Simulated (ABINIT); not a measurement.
# AlAs (F-43m): Bethe-Salpeter spectra with ABINIT, part 3 of 3

Wanted: excitons and ε₂ of AlAs (F-43m).

ABINIT 10.8.3.22 (patched build); LDA and many-body steps on it, plane waves. Known limits of the many-body steps: not at the basis limit; exchange with frozen shells missing; no spin-orbit coupling; coarse k mesh; bindings not settled in the k mesh.

So far. Step 12 (Empty states on the mesh, 6×6×6 mesh, 23 bands): On this mesh the gap is 1.422 eV.

## 14. Negative scissors

Level of this step: Bethe-Salpeter equation on LDA with a scissors shift, plane waves, norm-conserving pseudopotentials (ABINIT).

run.abi reads:

```
acell 3*1.0 Angstrom
rprim 
  -0.000000000000 2.830400000000 2.830400000000
  2.830400000000 0.000000000000 2.830400000000
  2.830400000000 2.830400000000 0.000000000000
ntypat 2
znucl 13 33
natom 2
typat 1 2
xred 
  0.000000000000 0.000000000000 0.000000000000
  0.250000000000 0.250000000000 0.250000000000
pp_dirpath "pseudos"
pseudos "Al.upf, As.upf"
ecut 34
ngkpt 4 4 4
nshiftk 1
shiftk 0 0 0
kptopt 1
chksymbreak 0
istwfk *1
occopt 1
irdwfk 1
optdriver 99
bs_calctype 1
mbpt_sciss -3.0 eV
bs_loband 7
nband 11
bs_exchange_term 1
bs_coulomb_term 11
bs_coupling 0
bs_algorithm 1
bs_freq_mesh 0 2 0.05 eV
zcut 0.15 eV
ecuteps 3.6
ecutwfn 17
inclvkb 2
irdscr 1
indata_prefix "in"
outdata_prefix "out"
tmpdata_prefix "tmp"
```

Command:

```console
> abinit run.abi > log
```

Numbers of over 12 decimals in the logs are rounded to 6 here.

What it wrote:

```text
.Version 10.8.3.22 of ABINIT. v10.8.2 released Aug 2026.

 Symmetries : space group F-4 3 m (#216); Bravais cF (face-center cubic)
[... echo of the input left out ...]
== DATASET  1 ==================================================================
-   mpi_nproc: 1, omp_nthreads: -1 (-1 if OMP is not activated)

--- !DatasetInfo
iteration_state: {dtset: 1, }
dimensions: {natom: 2, nkpt: 8, mband: 11, nsppol: 1, nspinor: 1, nspden: 1, mpw: 1036, }
cutoff_energies: {ecut:  17.0, pawecutdg:  -1.0, }
electrons: {nelect:   1.80000000E+01, charge:   0.00000000E+00, occopt:   1.00000000E+00, tsmear:   1.00000000E-02, }

 Exciton: Calculation of dielectric properties by solving the Bethe-Salpeter equation
 in frequency domain and reciprocal space on a transitions basis set.
 Based on a program developed by L. Reining, V. Olevano, F. Sottile,
 S. Albrecht, and G. Onida. Incorporated in ABINIT by M. Giantomassi.

.Using double precision arithmetic ; gwpc =  8

[... cell and pseudopotentials left out ...]
--------------------------------------------------------------------------------

 ==== K-mesh for the wavefunctions ====
 Number of points in the irreducible wedge :     8
[... list of points left out ...]
 Together with 24 symmetry operations and time-reversal symmetry
 yields    64 points in the full Brillouin Zone.

 ==== Q-mesh for the screening function ====
 Number of points in the irreducible wedge :     8
[... list of points left out ...]
 Together with 24 symmetry operations and time-reversal symmetry
 yields    64 points in the full Brillouin Zone.

 vcoul_init : cutoff-mode = AUXILIARY_FUNCTION
 q-points for optical limit:   1
     1)      0.000010    0.000020    0.000030
 setmesh: FFT mesh size selected  =    24x   24x   24
[...]
q = (  0.851269  0.000000  0.851269) [r.l.u.]
 q = (  0.851269  0.851269  0.000000) [r.l.u.]
 Number of electrons calculated from density =   17.6258; Expected =   18.0000
 average of density, n =  0.057594
 r_s =    1.6064
 omega_plasma =   23.1497 [eV]

. Writing resonant excitonic Hamiltonian on file out_BSR; file size=   0.00 [Gb].
 Direct diagonalization of the resonant excitonic Hamiltonian, Matrix size= 384
. Using LAPACK sequential version.
 Excitonic eigenvalues in eV up to n=   32
  -0.21913  -0.20269  -0.19262  -0.17825  -0.16253  -0.14760  -0.14004  -0.13661
  -0.13223  -0.13057  -0.12299  -0.12058  -0.11925  -0.11023  -0.10342  -0.08327
  -0.01210  -0.00801  -0.00086   0.00666   0.01208   0.02108   0.02926   0.03411
   0.33554   0.34222   0.34468   0.35529   0.35758   0.35956   0.65900   0.66036

 First excitonic eigenvalue=   -0.22 [eV]
 Last  excitonic eigenvalue=    7.67 [eV]

 GW  direct gap       0.00  0.00 [eV]
 EXC direct gap       0.00  0.00 [eV]
 EXC binding energy  -0.00  0.00 [eV]

 Excitonic eigenvalues up to the GW energy gap [eV]

 Macroscopic dielectric function:
 omega [eV] <KS_RPA_nlf>  <GW_RPA_nlf>  <BSE>
   0.0000  16.3727   0.0000 -11.2672   0.0000  25.7330   0.0000
   0.0500  16.3771   0.0269  -6.4173 -13.6964  26.4220  -3.9367
   0.1000  16.3904   0.0539   3.7705 -21.0489  30.0470  -8.0224
[...]
0.4000  16.6623   0.2274  32.6452   0.2304  44.4177  14.9418
   0.4500  16.7420   0.2599  32.1359   3.7164  43.9475  16.5636

 Writing KS-RPA macroscopic dielectric function without local fields to file: out_RPA_NLF_MDF
 Writing GW-RPA macroscopic dielectric function without local fields to file: out_GW_NLF_MDF
 Writing EXC Macroscopic dielectric function to file: out_EXC_MDF

== END DATASET(S) ==============================================================
================================================================================

 -outvars: echo values of variables after computation  --------
           etotal      0.0000000000E+00
            nband          11
             nkpt           8
          spgroup         216
 [... the other variables as echoed above ...]

 Calculation completed.
```

The run ended normally, though the input holds a fault or crude settings.

The fault put into this input: negative scissors.

## 15. The runs together

```tsv
run	mesh	transitions	broadening (eV)	direct gap (eV)	lowest state (eV)	binding (eV)	mesh cell's term (eV)	tallest peak (eV)	height
excitons	4×4×4	768	0.15	2.666	2.491	0.175	0.184	3.45	60.2
triplet (no exchange term)	4×4×4	768	0.15	2.666	2.462	0.204	0.184	-	-
beyond Tamm-Dancoff	4×4×4	768	0.15	2.666	2.490	0.176	0.184	3.45	58.5
RPA with local fields (no direct term)	4×4×4	768	0.15	2.666	-	-	-	5.10	52.7
model screening	4×4×4	768	0.15	2.666	-	-	0.184	3.55	54.0
shifted k mesh (4×4×4)	4×4×4	768	0.15	3.162	-	-	0.184	4.85	33.1
denser, shifted k mesh (6×6×6)	6×6×6	2592	0.15	2.917	-	-	0.122	4.75	34.8
```

## 16. Results

| Item | Value |
| --- | --- |
| excitons | lowest state 2.491 eV (not settled in the k mesh) |
| triplet (no exchange term) | lowest state 2.462 eV (not settled in the k mesh) |
| beyond Tamm-Dancoff | lowest state 2.490 eV (not settled in the k mesh) |
| RPA with local fields (no direct term) | tallest peak 5.1 eV |
| model screening | tallest peak 3.5 eV |
| shifted k mesh (4×4×4) | tallest peak 4.8 eV |
| denser, shifted k mesh (6×6×6) | tallest peak 4.8 eV |

On the 4×4×4 mesh the lowest exciton lies at 2.491 eV, 0.175 eV below the direct gap; one cell of the mesh carries a screened Coulomb term of 0.18 eV, so this binding is not shown settled. The rigid shift leaves the direct gap −0.20 eV from the G0W0 value, so all exciton energies with it are off by about as much; bindings are little touched. Triplet (no exchange term), against «excitons (4×4×4)»: the lowest state moves by −0.028 eV (keys changed: bs_exchange_term and bs_freq_mesh). Triplets are dark. Beyond Tamm-Dancoff, against «excitons (4×4×4)»: the lowest state stays within 0.01 eV (keys changed: bs_coupling and bs_freq_mesh). RPA with local fields (no direct term), against «excitons (4×4×4)»: the tallest peak goes from 3.45 eV to 5.10 eV (keys changed: bs_coulomb_term, bs_algorithm, bs_haydock_niter and bs_haydock_tol). Model screening, against «excitons (4×4×4)»: the tallest peak goes from 3.45 eV to 3.55 eV (keys changed: bs_coulomb_term, bs_algorithm, irdscr, mdf_epsinf, irdden, bs_haydock_niter and bs_haydock_tol). Shifted k mesh (4×4×4), against «model screening (4×4×4)»: the tallest peak goes from 3.55 eV to 4.85 eV (keys changed: shiftk, kptopt and ecuteps). Denser, shifted k mesh (6×6×6), against «shifted k mesh (4×4×4)»: the tallest peak goes from 4.85 eV to 4.75 eV (keys changed: ngkpt). For «beyond Tamm-Dancoff» the program prints the energy to 0.01 eV alone, so further digits and smaller shifts mean nothing. A rigid shift treats all transitions alike. In the G0W0 table the openings from the upper filled bands to the empty bands at the same k run from +0.97 to +1.10 eV (median +1.01), where the shift is +0.83 eV, so peaks stand off by such differences. Lines within a few meV of each other can be one level split by numerical noise, or distinct levels. Screening is static and electronic alone, and only transitions inside the band window count. The 4×4×4 mesh is coarse for this cell, which bears on the long-range parts of exchange and screening. The norm-conserving file of at least one element keeps a d shell over frozen s and p shells of the same row. Exchange with those shells is missing from the self-energy, an error of 0.3 to 0.9 eV in cases checked, whose sign depends on which edge lies on those atoms. The many-body steps are scalar-relativistic: spin-orbit coupling is not in them.

[Paths, hosts, dates, memory and timing lines, banners, echoed tables and standing remarks are left out of the program output.]

[Logs are printed without paths, hosts, clocks, repeated set-up lines and the standing remarks that a program may print on its own settings, such as how far it seeks lower states.]

[Runs of the session that timed out or met a known fault of the program may be left out.]

[Hosts, paths, dates, database ids (printed as entryN), source tags and the programs' standing remarks are cut or masked in the printed files.]

[G0W0 gaps are taken among the corrected bands and points alone; a level outside them can change the order at an edge.]

[Where the unnamed code stands beside ABINIT at settings called matched, ABINIT's density can come from a denser mesh and the files from another edition; pairs whose starting gaps differed by over 0.03 eV were left out, so agreement reads better than it is.]
